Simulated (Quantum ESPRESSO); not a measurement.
# ZrO2 (Fm-3m): a volume series of phonon spectra, part 4 of 8

Wanted: mode Grüneisen parameters of ZrO2 and a free-energy fit over volumes.

Quantum ESPRESSO 7.5; DFT LDA, scalar-relativistic, plane waves, GBRV ultrasoft pseudopotentials.

So far. Step 3 (Relaxation): After the last step pw.x solved the final cell once more on a basis chosen for it, which moves the energy without moving the atoms. Step 4 (Self-consistent run): On a basis chosen for the relaxed cell the pressure is 0.032 GPa, small enough for phonons.

The database entry behind the starting cell differs from later determinations by our own check (about 0.5 % short), so it need not match the best structure at ambient conditions.

**5. Zone-centre response**

In a polar crystal the Born charges and ε∞ give the long-range dipole term that a finite supercell misses. They are those of this k-mesh and were not tested on a denser one; where the gap is small they converge slowly, and the LO modes with them.

ph.in reads:

```
phonons
&INPUTPH
  prefix = 'x'
  outdir = './tmp'
  fildyn = 'x.dyn'
  tr2_ph = 1.0d-18
  epsil  = .true.
/
0.000000000 0.000000000 0.000000000
```

scf.in reads:

```
&CONTROL
  calculation = 'scf'
  prefix      = 'x'
  outdir      = './tmp'
  pseudo_dir  = './pseudo'
  tprnfor     = .true.
  tstress     = .true.
/
&SYSTEM
  ibrav       = 0
  nat         = 3
  ntyp        = 2
  ecutwfc     = 45.0
  ecutrho     = 270.0
  occupations = 'fixed'
  nbnd        = 14
/
&ELECTRONS
  conv_thr         = 1.0d-12
  mixing_beta      = 0.7
  electron_maxstep = 100
/
ATOMIC_SPECIES
 Zr     91.2240  Zr.upf
 O      15.9990  O.upf
CELL_PARAMETERS angstrom
     0.000000000    2.514117072    2.514117072
     2.514117072    0.000000000    2.514117072
     2.514117072    2.514117072    0.000000000
ATOMIC_POSITIONS crystal
 Zr     0.000000000   0.000000000   0.000000000
 O      0.250000000   0.250000000   0.250000000
 O      0.750000000   0.750000000   0.750000000
K_POINTS automatic
 6 6 6 0 0 0
```

Run with:

```console
$ OMP_NUM_THREADS=1 mpirun -n 8 ph.x -nk 8 -in ph.in > ph.out
```

What it wrote:

```text
[banner, memory and clock lines left out]
Program PHONON v.7.5

     ./tmp/x.save/

     IMPORTANT: XC functional enforced from input :
     Exchange-correlation= PZ
                           (   1   1   0   0   0   0   0)
     Any further DFT definition will be discarded
     Please, verify this is what you really want

     G-vector sticks info

     Check: negative core charge=   -0.000003

     negative rho (up, down):  6.454E-02 0.000E+00
     Reading collected, re-writing distributed wavefunctions in ./tmp/

     Number and degeneracy of irreps per q-point
       N         xq(1)         xq(2)         xq(3)   N irreps
       1   0.000000000   0.000000000   0.000000000       3
        3   3   3

     Calculation of q =    0.0000000   0.0000000   0.0000000

     phonons

     bravais-lattice index     =            0
     lattice parameter (alat)  =       6.7189  a.u.
     unit-cell volume          =     214.4782 (a.u.)^3
     number of atoms/cell      =            3
     number of atomic types    =            2
     kinetic-energy cut-off    =      45.0000  Ry
     charge density cut-off    =     270.0000  Ry
     convergence threshold     =      1.0E-18
     beta                      =       0.7000
     number of iterations used =            4
     Exchange-correlation= PZ
                           (   1   1   0   0   0   0   0)

     celldm(1)=    6.71892  celldm(2)=    0.00000  celldm(3)=    0.00000
     celldm(4)=    0.00000  celldm(5)=    0.00000  celldm(6)=    0.00000

     crystal axes: (cart. coord. in units of alat)
               a(1) = (  0.0000  0.7071  0.7071 )
               a(2) = (  0.7071  0.0000  0.7071 )
               a(3) = (  0.7071  0.7071  0.0000 )

     reciprocal axes: (cart. coord. in units 2 pi/alat)
               b(1) = ( -0.7071  0.7071  0.7071 )
               b(2) = (  0.7071 -0.7071  0.7071 )
               b(3) = (  0.7071  0.7071 -0.7071 )

     Atoms inside the unit cell:

     Cartesian axes

     site n.  atom      mass           positions (alat units)
        1  Zr     91.2240   tau(    1) = (    0.00000    0.00000    0.00000  )
        2  O      15.9990   tau(    2) = (    0.35355    0.35355    0.35355  )
        3  O      15.9990   tau(    3) = (    1.06066    1.06066    1.06066  )

     Computing dynamical matrix for
                    q = (   0.0000000   0.0000000   0.0000000 )

     49 Sym.Ops. (with q -> -q+G )

     G cutoff =  308.7470  (  16145 G-vectors)     FFT grid: ( 36, 36, 36)
     G cutoff =  205.8313  (   8801 G-vectors)  smooth grid: ( 30, 30, 30)
     number of k points=    16
                       cart. coord. in units 2pi/alat
        k(    1) = (   0.0000000   0.0000000   0.0000000), wk =   0.0092593
        k(    2) = (   0.1178511   0.1178511  -0.1178511), wk =   0.0740741
        k(    3) = (   0.2357023   0.2357023  -0.2357023), wk =   0.0740741
        k(    4) = (  -0.3535534  -0.3535534   0.3535534), wk =   0.0370370
        k(    5) = (   0.2357023   0.0000000  -0.0000000), wk =   0.0555556
        k(    6) = (   0.3535534   0.1178511  -0.1178511), wk =   0.2222222
        k(    7) = (  -0.2357023  -0.4714045   0.4714045), wk =   0.2222222
        k(    8) = (  -0.1178511  -0.3535534   0.3535534), wk =   0.2222222
        k(    9) = (   0.0000000  -0.2357023   0.2357023), wk =   0.1111111
        k(   10) = (   0.4714045   0.0000000  -0.0000000), wk =   0.0555556
        k(   11) = (  -0.1178511  -0.5892557   0.5892557), wk =   0.2222222
        k(   12) = (  -0.0000000  -0.4714045   0.4714045), wk =   0.1111111
        k(   13) = (  -0.7071068   0.0000000   0.0000000), wk =   0.0277778
        k(   14) = (  -0.2357023  -0.4714045   0.7071068), wk =   0.2222222
        k(   15) = (  -0.1178511  -0.3535534   0.5892557), wk =   0.2222222
        k(   16) = (  -0.7071068   0.2357023   0.0000000), wk =   0.1111111

     PseudoPot. # 1 for Zr read from file:
     ./pseudo/Zr.upf
     Pseudo is Ultrasoft + core correction, Zval = 12.0
     Using radial grid of  887 points,  6 beta functions with:
                l(1) =   0
                l(2) =   0
                l(3) =   1
                l(4) =   1
                l(5) =   2
                l(6) =   2
     Q(r) pseudized with  6 coefficients,  rinner =    1.200   1.200   1.200
                                                       1.200   1.200

     PseudoPot. # 2 for O  read from file:
     ./pseudo/O.upf
     Pseudo is Ultrasoft + core correction, Zval =  6.0
     Using radial grid of  737 points,  5 beta functions with:
                l(1) =   0
                l(2) =   0
                l(3) =   1
                l(4) =   1
                l(5) =   2
     Q(r) pseudized with  8 coefficients,  rinner =    0.900   0.900   0.900
                                                       0.900   0.900

     Mode symmetry, O_h (m-3m)  point group:

     Electric field:
     Dielectric constant
     Born effective charges as d Force / d E

     Atomic displacements:
     There are    3 irreducible representations

     Representation     1      3 modes -  To be done

     Representation     2      3 modes -  To be done

     Representation     3      3 modes -  To be done

     Alpha used in Ewald sum =   2.6000

     negative rho (up, down):  6.454E-02 0.000E+00

     Electric Fields Calculation

      thresh= 1.000E-02 alpha_mix =  0.700 |ddv_scf|^2 =  4.616E-08

      thresh= 2.148E-05 alpha_mix =  0.700 |ddv_scf|^2 =  1.356E-09

      thresh= 3.682E-06 alpha_mix =  0.700 |ddv_scf|^2 =  6.388E-11

      thresh= 7.993E-07 alpha_mix =  0.700 |ddv_scf|^2 =  1.687E-12

      thresh= 1.299E-07 alpha_mix =  0.700 |ddv_scf|^2 =  3.406E-14

      thresh= 1.846E-08 alpha_mix =  0.700 |ddv_scf|^2 =  6.115E-17

      thresh= 7.820E-10 alpha_mix =  0.700 |ddv_scf|^2 =  2.684E-18

      thresh= 1.638E-10 alpha_mix =  0.700 |ddv_scf|^2 =  1.062E-20

     End of electric fields calculation

          Dielectric constant in cartesian axis

          (       5.806678742       0.000000000       0.000000000 )
          (       0.000000000       5.806678742       0.000000000 )
          (       0.000000000       0.000000000       5.806678742 )

          Effective charges (d Force / dE) in cartesian axis without acoustic sum rule applied (asr)

           atom    1  Zr    Mean Z*:        5.74505
      Ex  (        5.74505       -0.00000       -0.00000 )
      Ey  (       -0.00000        5.74505       -0.00000 )
      Ez  (       -0.00000        0.00000        5.74505 )
           atom    2  O     Mean Z*:       -2.87445
      Ex  (       -2.87445        0.00000        0.00000 )
      Ey  (        0.00000       -2.87445        0.00000 )
      Ez  (        0.00000        0.00000       -2.87445 )
           atom    3  O     Mean Z*:       -2.87445
      Ex  (       -2.87445        0.00000       -0.00000 )
      Ey  (        0.00000       -2.87445       -0.00000 )
      Ez  (       -0.00000       -0.00000       -2.87445 )

          Effective charges Sum: Mean:       -0.00386
             -0.00386        0.00000       -0.00000
              0.00000       -0.00386        0.00000
             -0.00000        0.00000       -0.00386

          Effective charges (d Force / dE) in cartesian axis with asr applied:
           atom    1  Zr    Mean Z*:        5.74633
      E*x (        5.74633       -0.00000       -0.00000 )
      E*y (       -0.00000        5.74633       -0.00000 )
      E*z (       -0.00000        0.00000        5.74633 )
           atom    2  O     Mean Z*:       -2.87317
      E*x (       -2.87317        0.00000        0.00000 )
      E*y (       -0.00000       -2.87317        0.00000 )
      E*z (        0.00000        0.00000       -2.87317 )
           atom    3  O     Mean Z*:       -2.87317
      E*x (       -2.87317        0.00000       -0.00000 )
      E*y (        0.00000       -2.87317       -0.00000 )
      E*z (       -0.00000       -0.00000       -2.87317 )

     Representation #   1 modes #   1   2   3

     Self-consistent Calculation

      thresh= 1.000E-02 alpha_mix =  0.700 |ddv_scf|^2 =  1.505E-06

      thresh= 1.227E-04 alpha_mix =  0.700 |ddv_scf|^2 =  4.315E-08

      thresh= 2.077E-05 alpha_mix =  0.700 |ddv_scf|^2 =  1.888E-11

      thresh= 4.345E-07 alpha_mix =  0.700 |ddv_scf|^2 =  1.983E-13

      thresh= 4.453E-08 alpha_mix =  0.700 |ddv_scf|^2 =  3.646E-16

      thresh= 1.909E-09 alpha_mix =  0.700 |ddv_scf|^2 =  8.612E-18

      thresh= 2.935E-10 alpha_mix =  0.700 |ddv_scf|^2 =  9.362E-20

     End of self-consistent calculation

     Convergence has been achieved

     Representation #   2 modes #   4   5   6

     Self-consistent Calculation

      thresh= 1.000E-02 alpha_mix =  0.700 |ddv_scf|^2 =  6.885E-07

[...]
End of self-consistent calculation

     Convergence has been achieved

     Representation #   3 modes #   7   8   9

     Self-consistent Calculation

      thresh= 1.000E-02 alpha_mix =  0.700 |ddv_scf|^2 =  1.562E-06

      thresh= 1.250E-04 alpha_mix =  0.700 |ddv_scf|^2 =  1.029E-07

      thresh= 3.208E-05 alpha_mix =  0.700 |ddv_scf|^2 =  5.585E-10

      thresh= 2.363E-06 alpha_mix =  0.700 |ddv_scf|^2 =  3.387E-12

      thresh= 1.840E-07 alpha_mix =  0.700 |ddv_scf|^2 =  3.429E-14

      thresh= 1.852E-08 alpha_mix =  0.700 |ddv_scf|^2 =  1.951E-16

      thresh= 1.397E-09 alpha_mix =  0.700 |ddv_scf|^2 =  1.694E-18

      thresh= 1.302E-10 alpha_mix =  0.700 |ddv_scf|^2 =  2.832E-20

     End of self-consistent calculation

     Convergence has been achieved

     Number of q in the star =    1
     List of q in the star:
          1   0.000000000   0.000000000   0.000000000

          Dielectric constant in cartesian axis

          (       5.806678742       0.000000000       0.000000000 )
          (       0.000000000       5.806678742       0.000000000 )
          (       0.000000000       0.000000000       5.806678742 )

          Effective charges (d Force / dE) in cartesian axis without acoustic sum rule applied (asr)

           atom    1  Zr    Mean Z*:        5.74505
      Ex  (        5.74505       -0.00000       -0.00000 )
      Ey  (       -0.00000        5.74505       -0.00000 )
      Ez  (       -0.00000        0.00000        5.74505 )
           atom    2  O     Mean Z*:       -2.87445
      Ex  (       -2.87445        0.00000        0.00000 )
      Ey  (        0.00000       -2.87445        0.00000 )
      Ez  (        0.00000        0.00000       -2.87445 )
           atom    3  O     Mean Z*:       -2.87445
      Ex  (       -2.87445        0.00000       -0.00000 )
      Ey  (        0.00000       -2.87445       -0.00000 )
      Ez  (       -0.00000       -0.00000       -2.87445 )

          Effective charges Sum: Mean:       -0.00386
             -0.00386        0.00000       -0.00000
              0.00000       -0.00386        0.00000
             -0.00000        0.00000       -0.00386

          Effective charges (d Force / dE) in cartesian axis with asr applied:
           atom    1  Zr    Mean Z*:        5.74633
      E*x (        5.74633       -0.00000       -0.00000 )
      E*y (       -0.00000        5.74633       -0.00000 )
      E*z (       -0.00000        0.00000        5.74633 )
           atom    2  O     Mean Z*:       -2.87317
      E*x (       -2.87317        0.00000        0.00000 )
      E*y (       -0.00000       -2.87317        0.00000 )
      E*z (        0.00000        0.00000       -2.87317 )
           atom    3  O     Mean Z*:       -2.87317
      E*x (       -2.87317        0.00000       -0.00000 )
      E*y (        0.00000       -2.87317       -0.00000 )
      E*z (       -0.00000       -0.00000       -2.87317 )

     Diagonalizing the dynamical matrix

     q = (    0.000000000   0.000000000   0.000000000 )

 **************************************************************************
     freq (    1) =      -0.233388 [THz] =      -7.784976 [cm-1]
     freq (    2) =      -0.233388 [THz] =      -7.784976 [cm-1]
     freq (    3) =      -0.233388 [THz] =      -7.784976 [cm-1]
     freq (    4) =       7.939650 [THz] =     264.838202 [cm-1]
     freq (    5) =       7.939650 [THz] =     264.838202 [cm-1]
     freq (    6) =       7.939650 [THz] =     264.838202 [cm-1]
     freq (    7) =      17.439484 [THz] =     581.718564 [cm-1]
     freq (    8) =      17.439484 [THz] =     581.718564 [cm-1]
     freq (    9) =      17.439484 [THz] =     581.718564 [cm-1]
 **************************************************************************

     Mode symmetry, O_h (m-3m)  point group:

     freq (   1-   3) =         -7.8  [cm-1]   --> T_1u G_15  G_4- I
     freq (   4-   6) =        264.8  [cm-1]   --> T_1u G_15  G_4- I
     freq (   7-   9) =        581.7  [cm-1]   --> T_2g G_25' G_5+ R
```

Wall time 28 s (8 MPI ranks of Arm Neoverse V2, shared host).

ε∞:

```
5.81 0.00 0.00
0.00 5.81 0.00
0.00 0.00 5.81
```

Born charge (rows field, columns displacement), before the sum rule (e), principal values of the symmetric part by kind of site:

| atom | atoms with these values | low | middle | high | mean |
| --- | --- | --- | --- | --- | --- |
| Zr1 | 1 | 5.75 | 5.75 | 5.75 | 5.75 |
| O2 | 2 | -2.87 | -2.87 | -2.87 | -2.87 |

In full for O2:

```
-2.87  0.00  0.00
 0.00 -2.87  0.00
 0.00  0.00 -2.87
```

The Born charges sum to zero within 0.0038 e; the rest is removed before use. Acoustic frequencies in this log differ from zero by the error of the sum rule, which ph.x does not impose.

(Part 4 of 8 ends here.)

[Logs are printed without paths, hosts, clocks, repeated set-up lines and the standing remarks that a program may print on its own settings, such as how far it seeks lower states.]

[Hosts, paths, dates, database ids (printed as entryN), source tags and the programs' standing remarks are cut or masked in the printed files.]

[A step with changed settings may run another functional than the one named; its input shows which.]

[Of the runs on displaced cells, only some may be shown.]
